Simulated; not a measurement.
# Rb2Te: the band gap under zero-point and thermal motion

Wanted: the zero-point renormalisation and temperature dependence of the gap of Rb2Te. The cell was relaxed beforehand at this level; its volume lies 10.1 % under that of the starting entry.

Method: DFT LDA, scalar-relativistic, plane waves, PAW.

**1. The structure**

Symmetry: Fm-3m, No. 225, cubic system. The conventional cell has a = 8.269 Å, b = 8.269 Å, c = 8.269 Å, α = 90.00°, β = 90.00°, γ = 90.00°. Nearest to Rb lie 4 Te at 3.58 Å. Nearest to Te lie 8 Rb at 3.58 Å. Farther neighbours and most contacts between anions are not listed.

**2. Tighter thresholds**

The runs that follow take small differences, which need a base closer to rest than an ordinary relaxation gives.

Input file input.yaml:

```yaml
crystal:
  lattice:
    - [0.0, 4.1347273409, 4.1347273409]
    - [4.1347273409, 0.0, 4.1347273409]
    - [4.1347273409, 4.1347273409, 0.0]
  atoms:
    - { symbol: Rb, position: [0.25, 0.25, 0.25] }
    - { symbol: Rb, position: [0.75, 0.75, 0.75] }
    - { symbol: Te, position: [0.0, 0.0, 0.0] }
kpoints:
  mp_grid: { grid: [6, 6, 6] }
hamiltonian:
  xc: lda
scf:
  occupations: { method: fixed }
output:
  forces: true
  stress: true
  eigenvalues: true
relax:
  adjacent_minimum: "off"
  f_tol: 0.001
  max_steps: 60
  cell: { stress_tol: 0.01 }
```

On the command line:

```sh
dft run input.yaml --threads 16 --pin off --max-ram 61440MiB --backend cuda --events-out ev --progress --plain --runs-dir out --max-vram 78GiB
```

Numbers of over 12 decimals in the logs are rounded to 6 here.

Output:

```text
Engine: dft, aarch64-unknown-linux-gnu
Pseudopotentials: kind: paw
Pseudopotential: Rb, paw, valence charge 9, recommended cutoff 420 eV (normal), Rb.paw
Pseudopotential: Te, paw, valence charge 16, recommended cutoff 420 eV (normal), Te.paw
Functional definition: SPW92
  exchange = slater_x
  correlation = pw_c
[...]
Crystal: 3 atoms, lattice volume = 141.374 Å³
Basis set: ecut = 420 eV, 2733 PW (Γ)
Bands: 21, of which v1, the nominal top of the filled ones, is band 17 counted from 1 (16 counted from 0)
Symmetry: 48 space group operations
Space group: Fm-3m (ITA 225), of the structure as read, at distance tolerance 5.2e-5 Å
k-points: 16 of 216
Non-local potential: Rb, projectors of the file, l = 0: 3, l = 1: 2, l = 2: 2
Non-local potential: Te, projectors of the file, l = 0: 2, l = 1: 2, l = 2: 2, l = 3: 2
PAW form: soft (Blöchl's): semilocal exchange-correlation on the pseudo side does not see the compensation charge
PAW frozen core: Rb, regenerated for the run's functional, and the local potential with it (the file was generated under x = pbe(κ = 0.804, μ = 0.219515), c = pbe(β = 0.066725))
PAW frozen core: Te, regenerated for the run's functional, and the local potential with it (the file was generated under x = pbe(κ = 0.804, μ = 0.219515), c = pbe(β = 0.066725))
PAW one-centre angular grid: Rb, 110 points (default); XC on 64 Gauss nodes
PAW one-centre angular grid: Te, 590 points (default); XC on 64 Gauss nodes
Initial density: superposition of atomic densities (neutral atoms: chi_scale 0, normalization atom), corrected by the library's trained network
Initial wavefunctions: pseudopotential atomic-orbital guess
[...]
Functional: x = slater, c = lda
SCF iter   1: F=—  HF=-13171.770742 eV  |F-HF|=—  |Δ(HF+E_count)|=         —  Δρ=3.91e-3  dr2=1.12e-2  ethr=1.77e-3  ⟨swp⟩=5.0  Hψ=1394  notcnv=0  defer=20
preconditioner: auto → Resta (q_TF=auto, 2.152 Å⁻¹)  ε∞=2.5  [insulator: Δε(μ)=1.782 eV  Ē_g=11.507 eV  n_scr=26 (ndim 8)  ℏωp=14.0 eV  f_vac=0.172  ε∞_Penn≈2.5]
SCF iter   2: F=—  HF=-13171.767486 eV  |F-HF|=—  |Δ(HF+E_count)|=   3.26e-3  Δρ=1.97e-3  dr2=3.05e-3  ethr=3.30e-5  ⟨swp⟩=2.4  Hψ=636  notcnv=0  defer=28
[...]
SCF iter   7: F=-13171.767080 eV  HF=-13171.767080 eV  |F-HF|=9.76e-9  |Δ(HF+E_count)|=   1.50e-7  Δρ=1.31e-6  dr2=5.44e-9  ethr=2.94e-10  ⟨swp⟩=9.0  Hψ=1973  notcnv=0
SCF 1 converged in 7 iterations: F = -13171.767080 eV  dr2 = 5.44e-9
  greatest PAW one-centre occupation: 0.999 electrons in one spin orbital (limit 2), on the Te atom at site 2 (counted from 0), in its partial waves of l = 2
relax step   1: F+E_penalty+E_count = -13171.76708010 eV  Δ(F+E_penalty+E_count) = +0.000e0 eV  max|allowed force component| = 2.467e-17 eV/Å  Δτ_max = 0.0000 Å  P = -0.029 GPa  Ω = 141.374 Å³  (7 SCF iters, dr2 threshold 1.00e-7 eV, accepted)
[...]
Crystal: 3 atoms, lattice volume = 141.243 Å³
[...]
iter 1 solved again at ethr=2.27e-9 eV; its pass at ethr=3.10e-3 eV (dr2=7.73e-7 eV) is discarded
SCF iter   1: F=—  HF=-13171.767105 eV  |F-HF|=—  |Δ(HF+E_count)|=         —  Δρ=1.60e-5  dr2=5.78e-7  ethr=2.27e-9  ⟨swp⟩=3.2  Hψ=1664  notcnv=0
preconditioner: auto → Resta (q_TF=auto, 2.152 Å⁻¹)  ε∞=2.5  [insulator: Δε(μ)=1.805 eV  Ē_g=11.504 eV  n_scr=26 (ndim 8)  ℏωp=14.0 eV  f_vac=0.156  ε∞_Penn≈2.5]
SCF iter   2: F=—  HF=-13171.767105 eV  |F-HF|=—  |Δ(HF+E_count)|=   1.45e-7  Δρ=6.78e-6  dr2=9.09e-8  ethr=1.70e-9  ⟨swp⟩=2.0  Hψ=400  notcnv=0
[...]
SCF iter   4: F=-13171.767105 eV  HF=-13171.767105 eV  |F-HF|=6.15e-10  |Δ(HF+E_count)|=   1.39e-8  Δρ=5.65e-7  dr2=9.28e-10  ethr=6.00e-12  ⟨swp⟩=6.5  Hψ=2008  notcnv=0
SCF 2 converged in 4 iterations: F = -13171.767105 eV  dr2 = 9.28e-10
relax step   2: F+E_penalty+E_count = -13171.76710475 eV  Δ(F+E_penalty+E_count) = -2.465e-5 eV  max|allowed force component| = 1.110e-16 eV/Å  Δτ_max = 0.0000 Å  P = -0.015 GPa  Ω = 141.243 Å³  energy of the carried Pulay correction = +7.010e-6 eV  (4 SCF iters, dr2 threshold 2.04e-9 eV, accepted)
[...]
Crystal: 3 atoms, lattice volume = 141.106 Å³
[...]
iter 1 solved again at ethr=2.76e-9 eV; its pass at ethr=3.10e-3 eV (dr2=9.40e-7 eV) is discarded
[...]
SCF iter   5: F=-13171.767118 eV  HF=-13171.767118 eV  |F-HF|=1.27e-10  |Δ(HF+E_count)|=  9.53e-10  Δρ=2.11e-7  dr2=8.84e-11  ethr=1.58e-12  ⟨swp⟩=7.9  Hψ=1893  notcnv=0
SCF 3 converged in 5 iterations: F = -13171.767118 eV  dr2 = 8.84e-11
relax step   3: F+E_penalty+E_count = -13171.76711840 eV  Δ(F+E_penalty+E_count) = -1.366e-5 eV  max|allowed force component| = 1.449e-16 eV/Å  Δτ_max = 0.0000 Å  P = +0.000 GPa  Ω = 141.106 Å³  energy of the carried Pulay correction = +1.438e-5 eV  (5 SCF iters, dr2 threshold 5.36e-10 eV, accepted)
[...]
iter 1 solved again at ethr=1.08e-7 eV; its pass at ethr=3.10e-3 eV (dr2=3.68e-5 eV) is discarded
SCF iter   1: F=—  HF=-13171.767221 eV  |F-HF|=—  |Δ(HF+E_count)|=         —  Δρ=1.32e-6  dr2=7.86e-10  ethr=1.08e-7  ⟨swp⟩=4.2  Hψ=2589  notcnv=0  defer=30
eigensolver tolerance schedule: the retry pair's looser diagonalisation over-reported the residual by 46822.59 of it (diagonalisation noise at an unbounded share of the residual, at the tolerance the schedule requests for it); recorded, not acted on — ethr = c·dr2/N_el stays at c = 1.0e-1
[...]
SCF iter   2: F=—  HF=-13171.767103 eV  |F-HF|=—  |Δ(HF+E_count)|=   1.18e-4  Δρ=6.42e-7  dr2=1.81e-10  ethr=2.31e-12  ⟨swp⟩=4.2  Hψ=1075  notcnv=0  defer=22
SCF iter   3: F=—  HF=-13171.767103 eV  |F-HF|=—  |Δ(HF+E_count)|=  3.46e-11  Δρ=2.46e-7  dr2=2.95e-11  ethr=1.00e-12  ⟨swp⟩=2.2  Hψ=612  notcnv=0  defer=22
SCF iter   4: F=—  HF=-13171.767103 eV  |F-HF|=—  |Δ(HF+E_count)|=  4.18e-11  Δρ=4.49e-8  dr2=3.93e-12  ethr=1.00e-12  ⟨swp⟩=1.0  Hψ=336  notcnv=0  defer=22
SCF iter   5: F=-13171.767103 eV  HF=-13171.767103 eV  |F-HF|=0.00e0  |Δ(HF+E_count)|=  1.09e-11  Δρ=1.54e-8  dr2=7.23e-13  ethr=1.00e-12  ⟨swp⟩=11.2  Hψ=2213  notcnv=0
SCF 4 converged in 5 iterations: F = -13171.767103 eV  dr2 = 7.23e-13
relax step   4: F+E_penalty+E_count = -13171.76710269 eV  Δ(F+E_penalty+E_count) = +1.571e-5 eV  max|allowed force component| = 1.419e-16 eV/Å  Δτ_max = 0.0000 Å  P = -0.000 GPa  Ω = 141.106 Å³  stress off target by 1.91e-5 GPa  SCF on the basis re-selected at this cell (its energy is not comparable with the rows above)  (5 SCF iters)
basis re-selected at this cell: Δ(F+E_penalty+E_count) = +1.571e-5 eV, ΔP = -0.000 GPa vs the last step (what re-selecting the basis moved, of the pressure what is left beyond the Pulay correction that the steps carried, after the strain that the cell walked since its last selection, with what the two solves' SCF thresholds leave and, on support functions, any second-order correction that the steps lacked; it is no m [...]
SCF converged after 5 iterations
Free energy (F): -13171.767103 eV
Harris-Foulkes:  -13171.767103 eV  (|F-HF|=0.00e0)
Internal energy: -13171.767103 eV  (E = F + TS)
E sigma→0 (E₀):  -13171.767103 eV
Fermi energy:    3.229961 eV
--- Per-component energies (eV) ---
  E_band       = -480.889624
  E_kinetic    = 569.232193
  E_local      = -2994.282927  (includes V_loc(G=0)·N_el)
  E_nonlocal   = 50.917845
  E_hartree    = 1367.820585
  E_xc         = -382.810263
  E_vxc        = -378.761229  (∫ρ·V_xc dr)
  E_paw        = -9558.004769  (= ΣΔE_a)
  E_vpaw       = -463.636490  (= ΣTr[D̂ρ^β])
  E_aug_tail   = -0.000181  (compensation charges beyond the density's cutoff)
  E_ewald      = -2225.860765
  E_core_change = 1.221180  (= ΣΔE_core)
  E_smearing   = -0.000000  (= −TS)
  E_closure    = -0.000000  (closes the sum)
  Σ components = -13171.767103   (vs F -13171.767103, Δ=0.00e0)
--- Forces (eV/Å), atoms counted from 1 ---
  atom   1  Rb     0.00000000     0.00000000     0.00000000
  atom   2  Rb    -0.00000000    -0.00000000    -0.00000000
  atom   3  Te     0.00000000     0.00000000    -0.00000000
  max |Σ_I F_I| component: 4.63e-17 eV/Å
--- Stress (GPa, compression-positive) ---
       -0.000019      -0.000000      -0.000000
       -0.000000      -0.000019       0.000000
       -0.000000       0.000000      -0.000019
  P = ⅓ Tr σ = -0.0000 GPa (-0.000 kbar)
--- Band table (eV; the first three rows and the last of 16) ---
  k-point 0: bands = [... 13 lower, -5.5185, 2.9114, 2.9114, 2.9114, 5.0369, 7.4449, 7.4449, 9.7225]
  k-point 1: bands = [... 13 lower, -5.4253, 2.7334, 2.9565, 2.9565, 5.5937, 7.5073, 7.5073, 9.0397]
  k-point 2: bands = [... 13 lower, -5.2661, 2.5643, 3.0493, 3.0493, 6.5316, 7.7040, 7.7040, 8.0566]
  k-point 15: bands = [... 13 lower, -5.1408, 2.5101, 2.9744, 3.2227, 6.1509, 7.4431, 8.1975, 8.8244]
--- Relaxed structure (3 steps of the walk, 3 accepted, 1 SCFs on fresh bases) ---
  F+E_penalty+E_count = -13171.76710269 eV   max|allowed force component| = 1.419e-16 eV/Å   (the final SCF, on the basis selected at the relaxed cell)
  cell:  # Å, volume = 141.1060 Å³
    - [0, 4.132110, 4.132110]
    - [4.132110, 0, 4.132110]
    - [4.132110, 4.132110, 0]
  atoms:
    - { symbol: Rb, position: [0.25, 0.25, 0.25] }
    - { symbol: Rb, position: [0.75, 0.75, 0.75] }
    - { symbol: Te, position: [0, 0, 0] }
```

The job ended after 2.5 s (1 × NVIDIA GB200 with 16 threads of Arm Neoverse V2, shared host; peak memory 1 GiB).

Little changed from the start: no atom moved by 0.005 Å and no cell edge by 0.1 %.

Numbers from this step:

```yaml
free_energy: -13171.7671 eV
pressure: -1.91e-5 GPa
energy_per_atom: -4390.5890 eV
volume_per_atom: 47.04 Å³/atom
vbm_k: 0, -0.5, -0.5
cbm_k: 0, 0, 0
gap_on_the_ground_state_mesh: 1.807 eV
direct_gap_on_the_ground_state_mesh: 2.125 eV
```

**3. Curvature at the band edges**

Central differences along 13 directions give the curvature at each extremum. Two step lengths are used, which the caption names.

Input file input.yaml:

```yaml
crystal:
  lattice:
    - [0.0, 4.1321096067, 4.1321096067]
    - [4.1321096067, 0.0, 4.1321096067]
    - [4.1321096067, 4.1321096067, 0.0]
  atoms:
    - { symbol: Rb, position: [0.25, 0.25, 0.25] }
    - { symbol: Rb, position: [0.75, 0.75, 0.75] }
    - { symbol: Te, position: [0.0, 0.0, 0.0] }
kpoints:
  mp_grid: { grid: [6, 6, 6] }
hamiltonian:
  xc: lda
scf:
  occupations: { method: gaussian, width: 0.01 }
  n_extra_bands: 9
output:
  eigenvalues: true
  eigenstates:
    kpoints:
      - [0.0, 0.0, 0.0]
      - [0.0, 0.005261165, 0.005261165]
      - [0.005261165, 0.0, 0.005261165]
      - [0.005261165, 0.005261165, 0.0]
      - [0.003720206, 0.003720206, 0.007440411]
      - [-0.003720206, 0.003720206, 0.0]
      - [0.003720206, 0.007440411, 0.003720206]
      - [-0.003720206, 0.0, 0.003720206]
      [... 151 more points cut here ...]
checkpoint:
  read: start.run
  write: ck
  compress: false
  write_wavefunctions: false
  write_every: 100000
```

Output:

```text
[...]
device memory: the entry about to start is reckoned to put 1.4 GiB on a device that reports 182.5 GiB free (of which the cap on the GPU budget leaves the run 78.0 GiB)
GPU FFT provider: cuFFT
GPU libraries: cuBLAS 13.8.1, cuFFT 12.4.0, cuSOLVER 12.3.2
GPU matrix products: emulated (plane waves: as basis.precision tells), large ones in fixed point in workspaces of 1.00 GiB
Crystal: 3 atoms, lattice volume = 141.106 Å³
Basis set: ecut = 420 eV, 2733 PW (Γ)
Bands: 26, of which v1, the nominal top of the filled ones, is band 17 counted from 1 (16 counted from 0)
Symmetry: 48 space group operations
[...]
k-points: 16 of 216
[...]
GPU buffer pool allocated for 64000 grid points (all kernels)
GPU transforms: local potential and band sums: pruned to the plane-wave sphere, on 40×40×40
[...]
SCF iter   2: F=-13171.767103 eV  HF=-13171.767103 eV  |F-HF|=1.11e-10  |Δ(HF+E_count)|=   3.38e-8  Δρ=2.51e-7  dr2=1.50e-10  ethr=1.00e-12  ⟨swp⟩=7.4  Hψ=2097  notcnv=0
SCF 1 converged in 2 iterations: F = -13171.767103 eV  dr2 = 1.50e-10
[...]
NSCF: frozen V_eff on 159 k-points, pencils in batches of 32, up to order 120
SCF converged after 2 iterations
Free energy (F): -13171.767103 eV
[...]
Internal energy: -13171.767103 eV  (E = F + TS)
E sigma→0 (E₀):  -13171.767103 eV
Fermi energy:    4.133457 eV
[...]
--- Band table (eV; the first three rows and the last of 16) ---
  k-point 0: bands = [... 13 lower, -5.5185, 2.9114, 2.9114, 2.9114, 5.0369, 7.4449, 7.4449, 9.7225, ... 5 higher]
  k-point 1: bands = [... 13 lower, -5.4253, 2.7334, 2.9565, 2.9565, 5.5937, 7.5073, 7.5073, 9.0397, ... 5 higher]
  k-point 2: bands = [... 13 lower, -5.2661, 2.5643, 3.0493, 3.0493, 6.5316, 7.7040, 7.7040, 8.0566, ... 5 higher]
  k-point 15: bands = [... 13 lower, -5.1408, 2.5101, 2.9744, 3.2227, 6.1509, 7.4431, 8.1975, 8.8244, ... 5 higher]
```

It took 1.3 s on 1 × NVIDIA GB200 with 16 threads; peak memory 1 GiB; 2.6 s of CPU time.

Numbers from this step:

* gap: 1.807 eV
* least direct gap at the extrema: 2.125 eV

Principal masses from central differences at 0.008 and 0.03 1/Å; none where several bands meet, where no mass tensor could be fitted or where the gap at the point is too small for a parabola. Band extrema:

| band | point | k1 | k2 | k3 | valleys in the zone | degeneracy | E - E_VBM (eV) | direct gap there (eV) | m1 (m_e) | m2 (m_e) | m3 (m_e) | DOS mass of one valley (m_e) | conductivity mass (m_e) | non-parabolicity (1/eV) |
| --- | --- | --- | --- | --- | --- | --- | --- | --- | --- | --- | --- | --- | --- | --- |
| conduction | (0,0,0) | 0 | 0 | 0 | 1 | 1 | 1.807 | 2.125 | 0.277 | 0.277 | 0.277 | 0.277 | 0.277 | - |
| conduction | (0,-0.5,-0.5) | 0 | -0.5 | -0.5 | 3 | 1 | 2.805 | 2.805 | 0.623 | 1.57 | 1.57 | 1.16 | 1.04 | - |
| valence | (0,-0.5,-0.5) | 0 | -0.5 | -0.5 | 3 | 2 | 0 | 2.805 | - | - | - | - | - | - |

Cartesian directions of the cell. Directional masses, by row:

| band | point | branch from the edge | offset from the edge (eV) | m along 100 (m_e) | m along 010 (m_e) | m along 001 (m_e) | m along 110 (m_e) | m along 101 (m_e) | m along 011 (m_e) | m along 111 (m_e) |
| --- | --- | --- | --- | --- | --- | --- | --- | --- | --- | --- |
| conduction | (0,0,0) | 1 | 0 | 0.277 | 0.277 | 0.277 | 0.277 | 0.277 | 0.277 | 0.277 |
| conduction | (0,-0.5,-0.5) | 1 | 0 | 0.623 | 1.58 | 1.58 | 0.892 | 0.892 | 1.57 | 1.04 |
| valence | (0,-0.5,-0.5) | 1 | 0 | 2.95 | 23 | 23 | 5.22 | 5.22 | 7.69 | 5.01 |
| valence | (0,-0.5,-0.5) | 2 | 0 | 2.95 | 0.837 | 0.837 | 1.31 | 1.31 | 0.903 | 1.18 |

The refined gap is 1.807 eV, within a few meV of the value on the ground-state mesh. Spin–orbit coupling is left out, and with these heavy atoms it can move the edges and change the masses.

(Part 1 of 4 ends here.)

[Launcher and loader lines and one remark on files are left out of these logs.]

[Logs are printed without paths, hosts, clocks, repeated set-up lines and the standing remarks that a program may print on its own settings, such as how far it seeks lower states.]

[Hosts, paths, dates, database ids (printed as entryN), source tags and the programs' standing remarks are cut or masked in the printed files.]
